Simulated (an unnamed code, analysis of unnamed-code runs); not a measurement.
# A hop of F in BaBrF (P4/nmm), charge +1

How high is the barrier when F changes place in BaBrF (P4/nmm)? The case: V_F hop (3.2 Å), charge +1, in a cell of 48 host atoms with 1 F taken out.

Program: the unnamed code. Level of theory: plane-wave PAW DFT, PBEsol; nudged elastic band between two relaxed defect structures at fixed charge in a uniform background. Results are calculated unless marked as measured.

## Step 1: Set-up

The cell holds 47 atoms: 16 Ba, 16 Br and 15 F. Cell: a = 8.915 Å, b = 8.915 Å, c = 14.777 Å, α = 90.0°, β = 90.0°, γ = 90.0°. It derives from BaBrF (space group P4/nmm). Nearest the centre at fractional (0.625, 0.375, 0.500): F35 at 1.58 Å, Ba25 at 2.12 Å, Ba44 at 2.12 Å, Br39 at 3.04 Å, Br34 at 3.04 Å, F11 at 3.52 Å, F24 at 3.52 Å, F47 at 3.52 Å. The cell carries charge +1.

The cell's shortest repeat is 8.9 Å.

## Step 2: Relaxation of the start point, charge +1

The ends come first: from an unrelaxed start the top is counted from too high an energy, and the barrier comes out too low. Small random displacements break the symmetry of the ideal sites, so that the defect can distort if it gains by it. The charge of +1 is set by the electron count, and a uniform background keeps the cell neutral.

qp1.start/input.yaml

```yaml
crystal:
  lattice:
    - [8.91499629, 0.0, 0.0]
    - [0.0, 8.91499629, 0.0]
    - [0.0, 0.0, 14.7771965]
  atoms:
    - { symbol: Ba, position: [0.0, 0.25, 0.40406142] }
    - { symbol: Ba, position: [0.25, 0.0, 0.09593858] }
    - { symbol: Br, position: [0.25, 0.0, 0.3240979] }
    - { symbol: Br, position: [0.0, 0.25, 0.1759021] }
    - { symbol: F, position: [0.25, 0.25, 0.0] }
    - { symbol: F, position: [0.0, 0.0, 0.0] }
    - { symbol: Ba, position: [0.0, 0.25, 0.90406142] }
    - { symbol: Ba, position: [0.25, 0.0, 0.59593858] }
    - { symbol: Br, position: [0.25, 0.0, 0.8240979] }
    - { symbol: Br, position: [0.0, 0.25, 0.6759021] }
    - { symbol: F, position: [0.25, 0.25, 0.5] }
    - { symbol: F, position: [0.0, 0.0, 0.5] }
    - { symbol: Ba, position: [0.0, 0.75, 0.40406142] }
    - { symbol: Ba, position: [0.25, 0.5, 0.09593858] }
    - { symbol: Br, position: [0.25, 0.5, 0.3240979] }
    - { symbol: Br, position: [0.0, 0.75, 0.1759021] }
    - { symbol: F, position: [0.25, 0.75, 0.0] }
    - { symbol: F, position: [0.0, 0.5, 0.0] }
    - { symbol: Ba, position: [0.0, 0.75, 0.90406142] }
    - { symbol: Ba, position: [0.25, 0.5, 0.59593858] }
    - { symbol: Br, position: [0.25, 0.5, 0.8240979] }
    - { symbol: Br, position: [0.0, 0.75, 0.6759021] }
    - { symbol: F, position: [0.25, 0.75, 0.5] }
    - { symbol: F, position: [0.0, 0.5, 0.5] }
    - { symbol: Ba, position: [0.5, 0.25, 0.40406142] }
    - { symbol: Ba, position: [0.75, 0.0, 0.09593858] }
    - { symbol: Br, position: [0.75, 0.0, 0.3240979] }
    - { symbol: Br, position: [0.5, 0.25, 0.1759021] }
    - { symbol: F, position: [0.75, 0.25, 0.0] }
    - { symbol: F, position: [0.5, 0.0, 0.0] }
    - { symbol: Ba, position: [0.5, 0.25, 0.90406142] }
    - { symbol: Ba, position: [0.75, 0.0, 0.59593858] }
    - { symbol: Br, position: [0.75, 0.0, 0.8240979] }
    - { symbol: Br, position: [0.5, 0.25, 0.6759021] }
    - { symbol: F, position: [0.75, 0.25, 0.5] }
    - { symbol: F, position: [0.5, 0.0, 0.5] }
    - { symbol: Ba, position: [0.5, 0.75, 0.40406142] }
    - { symbol: Ba, position: [0.75, 0.5, 0.09593858] }
    - { symbol: Br, position: [0.75, 0.5, 0.3240979] }
    - { symbol: Br, position: [0.5, 0.75, 0.1759021] }
    - { symbol: F, position: [0.75, 0.75, 0.0] }
    - { symbol: F, position: [0.5, 0.5, 0.0] }
    - { symbol: Ba, position: [0.5, 0.75, 0.90406142] }
    - { symbol: Ba, position: [0.75, 0.5, 0.59593858] }
    - { symbol: Br, position: [0.75, 0.5, 0.8240979] }
    - { symbol: Br, position: [0.5, 0.75, 0.6759021] }
    - { symbol: F, position: [0.75, 0.75, 0.5] }
total_charge: 1
basis:
  ecutwfc: 420
  xc_grid: 2
hamiltonian:
  xc: pbesol
kpoints:
  mp_grid: { grid: [1, 1, 1] }
scf:
  occupations: { method: fixed }
  max_iter: 80
output:
  forces: true
relax:
  f_tol: 0.02
  max_steps: 70
  random_displacement: { amplitude: 0.03, seed: 5867 }
```

Run with:

```bash
$ dft run input.yaml --threads 4 --pin off --max-ram 7536MiB --backend cpu --events-out ev --progress --plain --runs-dir out
```

Numbers of over 12 decimals in the logs are rounded to 6 here.

Log:

```text
[... repeated set-up lines and file paths are left out, and long positions are rounded to six places ...]
The last accepted step is kept in <dir> (removed where the run ends without a failure and the disk answers)
Engine: dft, aarch64-unknown-linux-gnu
Pseudopotentials: kind: paw
Pseudopotential: Ba, paw, valence charge 10, recommended cutoff 420 eV (normal), Ba.paw
Pseudopotential: Br, paw, valence charge 7, recommended cutoff 420 eV (normal), Br.paw
Pseudopotential: F, paw, valence charge 7, recommended cutoff 420 eV (normal), F.paw
Functional definition: PBEsol
  exchange = pbesol_x
  correlation = pbesol_c
Crystal: 47 atoms, lattice volume = 1174.450 Å³
Basis set: ecut = 420 eV, 22961 PW (Γ), exchange–correlation on 120×120×200 points (8 copies of the dense FFT grid, shifted against one another)
Bands: 235, of which v1, the nominal top of the filled ones, is band 188 counted from 1 (187 counted from 0)
Symmetry: 1 space group operations
k-points: 1
Non-local potential: Ba, projectors of the file, l = 0: 3, l = 1: 2, l = 2: 2, l = 3: 2
Non-local potential: Br, projectors of the file, l = 0: 2, l = 1: 2, l = 2: 2
Non-local potential: F, projectors of the file, l = 0: 2, l = 1: 2, l = 2: 1
PAW form: soft (Blöchl's): semilocal exchange-correlation on the pseudo side does not see the compensation charge
PAW frozen core: Ba, regenerated for the run's functional, and the local potential with it (the file was generated under x = pbe(κ = 0.804, μ = 0.219515), c = pbe(β = 0.066725))
PAW frozen core: Br, regenerated for the run's functional, and the local potential with it (the file was generated under x = pbe(κ = 0.804, μ = 0.219515), c = pbe(β = 0.066725))
PAW frozen core: F, regenerated for the run's functional, and the local potential with it (the file was generated under x = pbe(κ = 0.804, μ = 0.219515), c = pbe(β = 0.066725))
PAW one-centre angular grid: Ba, 194 points (default); XC on 64 Gauss nodes
PAW one-centre angular grid: Br, 110 points (default); XC on 64 Gauss nodes
PAW one-centre angular grid: F, 110 points (default); XC on 64 Gauss nodes
Initial density: superposition of atomic densities (neutral atoms scaled as one to the charged cell's electrons: chi_scale 0, normalization atom), corrected by the library's trained network
Initial wavefunctions: pseudopotential atomic-orbital guess
Functional: x = pbesol(κ = 0.804, μ = 0.123457), c = pbesol(β = 0.046)
SCF iter   1: F=—  HF=-149702.321868 eV  |F-HF|=—  |Δ(HF+E_count)|=         —  Δρ=3.77e-3  dr2=6.19e-1  ethr=1.77e-3  ⟨swp⟩=7.0  Hψ=972  notcnv=0  defer=45
preconditioner: auto → Resta (q_TF=auto, 2.257 Å⁻¹)  ε∞=3.4  [insulator: Δε(μ)=3.210 eV  Ē_g=12.459 eV  n_scr=222 (ndim 8)  ℏωp=19.2 eV  f_vac=0.001  ε∞_Penn≈3.4]
SCF iter   2: F=—  HF=-149702.198669 eV  |F-HF|=—  |Δ(HF+E_count)|=   1.23e-1  Δρ=1.74e-3  dr2=1.68e-1  ethr=1.65e-4  ⟨swp⟩=7.0  Hψ=407  notcnv=0  defer=45
SCF iter   3: F=—  HF=-149702.174092 eV  |F-HF|=—  |Δ(HF+E_count)|=   2.46e-2  Δρ=1.99e-3  dr2=3.97e-2  ethr=4.47e-5  ⟨swp⟩=6.0  Hψ=399  notcnv=0  defer=45
SCF iter   4: F=—  HF=-149702.170815 eV  |F-HF|=—  |Δ(HF+E_count)|=   3.28e-3  Δρ=5.91e-4  dr2=5.01e-3  ethr=1.06e-5  ⟨swp⟩=6.0  Hψ=373  notcnv=0  defer=45
SCF iter   5: F=—  HF=-149702.173268 eV  |F-HF|=—  |Δ(HF+E_count)|=   2.45e-3  Δρ=1.11e-4  dr2=2.34e-4  ethr=1.33e-6  ⟨swp⟩=4.0  Hψ=428  notcnv=0  defer=45
SCF iter   6: F=—  HF=-149702.173655 eV  |F-HF|=—  |Δ(HF+E_count)|=   3.86e-4  Δρ=5.98e-5  dr2=3.08e-5  ethr=6.23e-8  ⟨swp⟩=3.0  Hψ=429  notcnv=0  defer=45
SCF iter   7: F=—  HF=-149702.173661 eV  |F-HF|=—  |Δ(HF+E_count)|=   6.79e-6  Δρ=4.02e-5  dr2=1.21e-5  ethr=2.66e-9  ⟨swp⟩=5.0  Hψ=853  notcnv=0
SCF iter   8: F=-149702.173660 eV  HF=-149702.173660 eV  |F-HF|=2.52e-7  |Δ(HF+E_count)|=   1.02e-6  Δρ=1.11e-5  dr2=1.05e-6  ethr=2.66e-9  ⟨swp⟩=4.0  Hψ=654  notcnv=0
SCF 1 converged in 8 iterations: F = -149702.173660 eV  dr2 = 1.05e-6
  greatest PAW one-centre occupation: 0.955 electrons in one spin orbital (limit 2), on the Ba atom at site 12 (counted from 0), in its partial waves of l = 0
relax step   1: F+E_penalty+E_count = -149702.17366015 eV  Δ(F+E_penalty+E_count) = +0.000e0 eV  max|allowed force component| = 9.750e-1 eV/Å  Δτ_max = 0.0000 Å  (8 SCF iters, dr2 threshold 1.00e-5 eV, accepted)
[... the SCF cycles and remarks between the steps are left out from here to the last step ...]
relax step   2: F+E_penalty+E_count = -149702.84865590 eV  Δ(F+E_penalty+E_count) = -6.750e-1 eV  max|allowed force component| = 1.974e-1 eV/Å  Δτ_max = 0.1950 Å  (6 SCF iters, dr2 threshold 5.94e-5 eV, accepted)
relax step   3: F+E_penalty+E_count = -149702.93089343 eV  Δ(F+E_penalty+E_count) = -8.224e-2 eV  max|allowed force component| = 9.148e-2 eV/Å  Δτ_max = 0.1270 Å  (7 SCF iters, dr2 threshold 2.44e-6 eV, accepted)
relax step   4: F+E_penalty+E_count = -149702.93706446 eV  Δ(F+E_penalty+E_count) = -6.171e-3 eV  max|allowed force component| = 9.823e-3 eV/Å  Δτ_max = 0.0399 Å  (7 SCF iters, dr2 threshold 5.23e-7 eV, accepted)
iter 1 solved again at ethr=1.49e-11 eV; its pass at ethr=3.10e-3 eV (dr2=5.61e-8 eV) is discarded
SCF iter   1: F=—  HF=-149702.936131 eV  |F-HF|=—  |Δ(HF+E_count)|=         —  Δρ=2.56e-6  dr2=5.64e-8  ethr=1.49e-11  ⟨swp⟩=1.0  Hψ=561  notcnv=0  defer=44
SCF iter   2: F=—  HF=-149702.937064 eV  |F-HF|=—  |Δ(HF+E_count)|=   9.34e-4  Δρ=1.04e-6  dr2=1.22e-8  ethr=1.49e-11  ⟨swp⟩=4.0  Hψ=801  notcnv=0
SCF iter   3: F=-149702.937064 eV  HF=-149702.937064 eV  |F-HF|=4.92e-9  |Δ(HF+E_count)|=   5.41e-9  Δρ=5.63e-7  dr2=5.22e-9  ethr=3.23e-12  ⟨swp⟩=2.0  Hψ=576  notcnv=0
SCF 5 converged in 3 iterations: F = -149702.937064 eV  dr2 = 5.22e-9
relax step   5: F+E_penalty+E_count = -149702.93706448 eV  Δ(F+E_penalty+E_count) = -2.544e-8 eV  max|allowed force component| = 9.822e-3 eV/Å  Δτ_max = 0.0000 Å  (3 SCF iters, accepted)
SCF converged after 3 iterations
Free energy (F): -149702.937064 eV
Harris-Foulkes:  -149702.937064 eV  (|F-HF|=4.92e-9)
Internal energy: -149702.937064 eV  (E = F + TS)
E sigma→0 (E₀):  -149702.937064 eV
Fermi energy:    5.033481 eV
--- Per-component energies (eV) ---
  E_band       = -1215.569510
  E_kinetic    = 7943.961600
  E_local      = -19397.151373  (includes V_loc(G=0)·N_el)
  E_nonlocal   = 3164.768120
  E_hartree    = 7108.060462
  E_xc         = -8057.407200
  E_vxc        = -5382.708691  (∫ρ·V_xc dr)
  E_paw        = -120393.293777  (= ΣΔE_a)
  E_vpaw       = -1760.591779  (= ΣTr[D̂ρ^β])
  E_aug_tail   = 0.030478  (compensation charges beyond the density's cutoff)
  E_ewald      = -20076.441270
  E_core_change = 4.535895  (= ΣΔE_core)
  E_smearing   = -0.000000  (= −TS)
  E_closure    = 0.000000  (closes the sum)
  E_deformation_potential = 14.464790  (in the stress; not in F)
  Σ components = -149702.937064   (vs F -149702.937064, Δ=0.00e0)
--- Forces (eV/Å), atoms counted from 1 ---
  atom   1  Ba    -0.00078767    -0.00339839    -0.00228552
  atom   2  Ba    -0.00492080    -0.00018172     0.00179467
  [... 8 atoms left out ...]
  atom  11  F     -0.00232771    -0.00179478     0.00032157
  [... 12 atoms left out ...]
  atom  24  F      0.00040718    -0.00026113     0.00908789
  atom  25  Ba    -0.00039329     0.00549038    -0.00629800
  [... 8 atoms left out ...]
  atom  34  Br     0.00047240     0.00787279     0.00334601
  atom  35  F      0.00236272    -0.00212788     0.00149986
  atom  36  F     -0.00002708     0.00012085    -0.00840361
  atom  37  Ba    -0.00080848    -0.00584240    -0.00586709
  [... 1 atom left out ...]
  atom  39  Br    -0.00935537     0.00001391    -0.00201965
  [... 4 atoms left out ...]
  atom  44  Ba    -0.00544431    -0.00021585     0.00372209
  [... 2 atoms left out ...]
  atom  47  F      0.00246556     0.00242390     0.00028776
  max |Σ_I F_I| component: 6.21e-6 eV/Å
--- Relaxed structure (5 steps of the walk, 5 accepted, 0 SCFs on fresh bases) ---
  F+E_penalty+E_count = -149702.93706448 eV   max|allowed force component| = 9.822e-3 eV/Å
  atoms:
    - { symbol: Ba, position: [-0.000114, 0.250896, 0.404694] }
    - { symbol: Ba, position: [0.249742, -2.2477120946942987e-5, 0.094984] }
    [... 8 atoms left out ...]
    - { symbol: F, position: [0.254233, 0.254299, 0.499923] }
    [... 12 atoms left out ...]
    - { symbol: F, position: [-0.000164, 0.499951, 0.500684] }
    - { symbol: Ba, position: [0.499849, 0.235165, 0.397081] }
    [... 8 atoms left out ...]
    - { symbol: Br, position: [0.499834, 0.265902, 0.665788] }
    - { symbol: F, position: [0.745481, 0.254337, 0.499898] }
    - { symbol: F, position: [0.499862, -5.409020541484228e-5, 0.499169] }
    - { symbol: Ba, position: [0.499877, 0.764750, 0.397064] }
    [... 1 atom left out ...]
    - { symbol: Br, position: [0.733976, 0.499950, 0.333994] }
    [... 4 atoms left out ...]
    - { symbol: Ba, position: [0.764673, 0.499949, 0.602805] }
    [... 2 atoms left out ...]
    - { symbol: F, position: [0.745472, 0.745568, 0.499922] }
```

It took 23 s on 4 threads of Arm Neoverse V2, shared host; peak memory 1.1 GiB; 86 s of CPU time.

Relaxation path:

| step | energy less that of the first step (eV) | largest force component (eV/Å) |
| --- | --- | --- |
| 1 | 0.0000 | 0.9750 |
| 2 | -0.6750 | 0.1974 |
| 3 | -0.7572 | 0.0915 |
| 4 | -0.7634 | 0.0098 |
| 5 | -0.7634 | 0.0098 |

The atoms that moved most (Å, from the sites as typed, ahead of the random displacement):

| atom | dx | dy | dz | length |
| --- | --- | --- | --- | --- |
| Br46 | 0.000 | -0.143 | -0.149 | 0.206 |
| Br34 | 0.000 | 0.142 | -0.148 | 0.205 |
| Br39 | -0.142 | 0.000 | 0.147 | 0.204 |
| Br15 | 0.141 | 0.000 | 0.147 | 0.204 |
| Ba44 | 0.132 | 0.000 | 0.103 | 0.167 |
| Ba20 | -0.132 | 0.000 | 0.102 | 0.167 |
| Ba37 | 0.000 | 0.132 | -0.102 | 0.167 |
| Ba25 | 0.000 | -0.132 | -0.102 | 0.167 |

Neighbours of F35 at the end:

| atom | distance (Å) |
| --- | --- |
| Ba1 | 2.669 |
| Ba32 | 2.669 |
| Ba25 | 2.671 |
| Ba44 | 2.671 |
| F24 | 3.152 |
| F36 | 3.152 |
| F12 | 3.207 |
| Br39 | 3.289 |
| Br34 | 3.289 |

Read from the output:

- free energy: -149702.9371 eV
- largest move from the ideal geometry of this structure, a common shift of the far atoms taken out: 0.2073 Å

The relaxation gained 0.763 eV and ended with a largest force component of 0.0098 eV/Å.

## Step 3: Relaxation of the end point, charge +1

The end point is relaxed in the same cell and settings, so that the two energies compare.

qp1.end/input.yaml

```yaml
crystal:
  lattice:
    - [8.91499629, 0.0, 0.0]
    - [0.0, 8.91499629, 0.0]
    - [0.0, 0.0, 14.7771965]
  atoms:
    - { symbol: Ba, position: [0.0, 0.25, 0.40406142] }
    - { symbol: Ba, position: [0.25, 0.0, 0.09593858] }
[... 8 atom lines left out ...]
    - { symbol: F, position: [0.25, 0.25, 0.5] }
[... 8 atom lines left out ...]
    - { symbol: Ba, position: [0.25, 0.5, 0.59593858] }
[... 3 atom lines left out ...]
    - { symbol: F, position: [0.0, 0.5, 0.5] }
    - { symbol: Ba, position: [0.5, 0.25, 0.40406142] }
[... 8 atom lines left out ...]
    - { symbol: Br, position: [0.5, 0.25, 0.6759021] }
    - { symbol: F, position: [0.5, 0.5, 0.5] }
    - { symbol: F, position: [0.5, 0.0, 0.5] }
    - { symbol: Ba, position: [0.5, 0.75, 0.40406142] }
[... 1 atom line left out ...]
    - { symbol: Br, position: [0.75, 0.5, 0.3240979] }
[... 4 atom lines left out ...]
    - { symbol: Ba, position: [0.75, 0.5, 0.59593858] }
[... 2 atom lines left out ...]
    - { symbol: F, position: [0.75, 0.75, 0.5] }
total_charge: 1
basis:
  ecutwfc: 420
  xc_grid: 2
hamiltonian:
  xc: pbesol
kpoints:
  mp_grid: { grid: [1, 1, 1] }
scf:
  occupations: { method: fixed }
  max_iter: 80
output:
  forces: true
relax:
  f_tol: 0.02
  max_steps: 70
  random_displacement: { amplitude: 0.03, seed: 5867 }
```

Log:

```text
[...]
Crystal: 47 atoms, lattice volume = 1174.450 Å³
Basis set: ecut = 420 eV, 22961 PW (Γ), exchange–correlation on 120×120×200 points (8 copies of the dense FFT grid, shifted against one another)
Bands: 235, of which v1, the nominal top of the filled ones, is band 188 counted from 1 (187 counted from 0)
Symmetry: 1 space group operations
k-points: 1
[...]
SCF iter   1: F=—  HF=-149702.363343 eV  |F-HF|=—  |Δ(HF+E_count)|=         —  Δρ=3.75e-3  dr2=5.89e-1  ethr=1.77e-3  ⟨swp⟩=7.0  Hψ=1222  notcnv=0  defer=45
[...]
SCF iter   8: F=-149702.223787 eV  HF=-149702.223786 eV  |F-HF|=3.07e-7  |Δ(HF+E_count)|=   6.43e-7  Δρ=6.43e-6  dr2=5.47e-7  ethr=2.66e-9  ⟨swp⟩=5.0  Hψ=692  notcnv=0
SCF 1 converged in 8 iterations: F = -149702.223787 eV  dr2 = 5.47e-7
[...]
atom  47  F     -0.00079251     0.00036390    -0.00411947
  max |Σ_I F_I| component: 2.09e-6 eV/Å
--- Relaxed structure (4 steps of the walk, 4 accepted, 0 SCFs on fresh bases) ---
  F+E_penalty+E_count = -149702.93700030 eV   max|allowed force component| = 1.541e-2 eV/Å
  atoms:
    - { symbol: Ba, position: [0.014624, 0.249962, 0.397161] }
    - { symbol: Ba, position: [0.249805, -0.000125, 0.095002] }
    [... 8 atoms left out ...]
    - { symbol: F, position: [0.249912, 0.249953, 0.498945] }
    [... 12 atoms left out ...]
    - { symbol: F, position: [-0.004650, 0.495429, 0.499907] }
    - { symbol: Ba, position: [0.485194, 0.249951, 0.397163] }
    [... 8 atoms left out ...]
    - { symbol: Br, position: [0.515703, 0.249952, 0.665890] }
    - { symbol: F, position: [0.504417, 0.495429, 0.499904] }
    - { symbol: F, position: [0.504410, 0.004447, 0.499910] }
    - { symbol: Ba, position: [0.500811, 0.749930, 0.404592] }
    [... 1 atom left out ...]
    - { symbol: Br, position: [0.749898, 0.484115, 0.333910] }
    [... 4 atoms left out ...]
    - { symbol: Ba, position: [0.749894, 0.514658, 0.602684] }
    [... 2 atoms left out ...]
    - { symbol: F, position: [0.749929, 0.749919, 0.500872] }
[key lines of the parts left out:]
SCF converged after 7 iterations
Free energy (F): -149702.937000 eV
Fermi energy:    5.034625 eV
```

Wall time 19 s (4 threads); peak memory 1.1 GiB; 72 s of CPU time.

Relaxation path:

| step | energy less that of the first step (eV) | largest force component (eV/Å) |
| --- | --- | --- |
| 1 | 0.0000 | 0.8882 |
| 2 | -0.6080 | 0.2754 |
| 3 | -0.7070 | 0.0472 |
| 4 | -0.7132 | 0.0154 |

The atoms that moved most (Å, from the sites as typed, ahead of the random displacement):

| atom | dx | dy | dz | length |
| --- | --- | --- | --- | --- |
| Br27 | 0.001 | 0.142 | 0.147 | 0.204 |
| Br34 | 0.141 | 0.000 | -0.147 | 0.204 |
| Br10 | -0.141 | 0.000 | -0.147 | 0.204 |
| Br39 | 0.000 | -0.141 | 0.146 | 0.203 |
| Ba1 | 0.132 | 0.000 | -0.101 | 0.166 |
| Ba32 | 0.000 | -0.131 | 0.100 | 0.165 |
| Ba44 | 0.000 | 0.131 | 0.101 | 0.165 |
| Ba25 | -0.131 | 0.000 | -0.101 | 0.165 |

Neighbours of F35 at the end:

| atom | distance (Å) |
| --- | --- |
| Ba25 | 2.669 |
| Ba44 | 2.669 |
| Ba37 | 2.671 |
| Ba20 | 2.671 |
| F11 | 3.152 |
| F47 | 3.152 |
| F23 | 3.209 |
| Br34 | 3.289 |
| Br39 | 3.289 |

This step gave:

```
free energy                                                                                       : -149702.9370 eV
largest move from the ideal geometry of this structure, a common shift of the far atoms taken out : 0.2061 Å
```

The relaxation gained 0.713 eV and ended with a largest force component of 0.015 eV/Å. The end lies within 1 meV of the start.

(Continued in part 2 of 4.)

[Logs are printed without paths, hosts, clocks, repeated set-up lines and the standing remarks that a program may print on its own settings, such as how far it seeks lower states.]

[Hosts, paths, dates, database ids (printed as entryN), source tags and the programs' standing remarks are cut or masked in the printed files.]
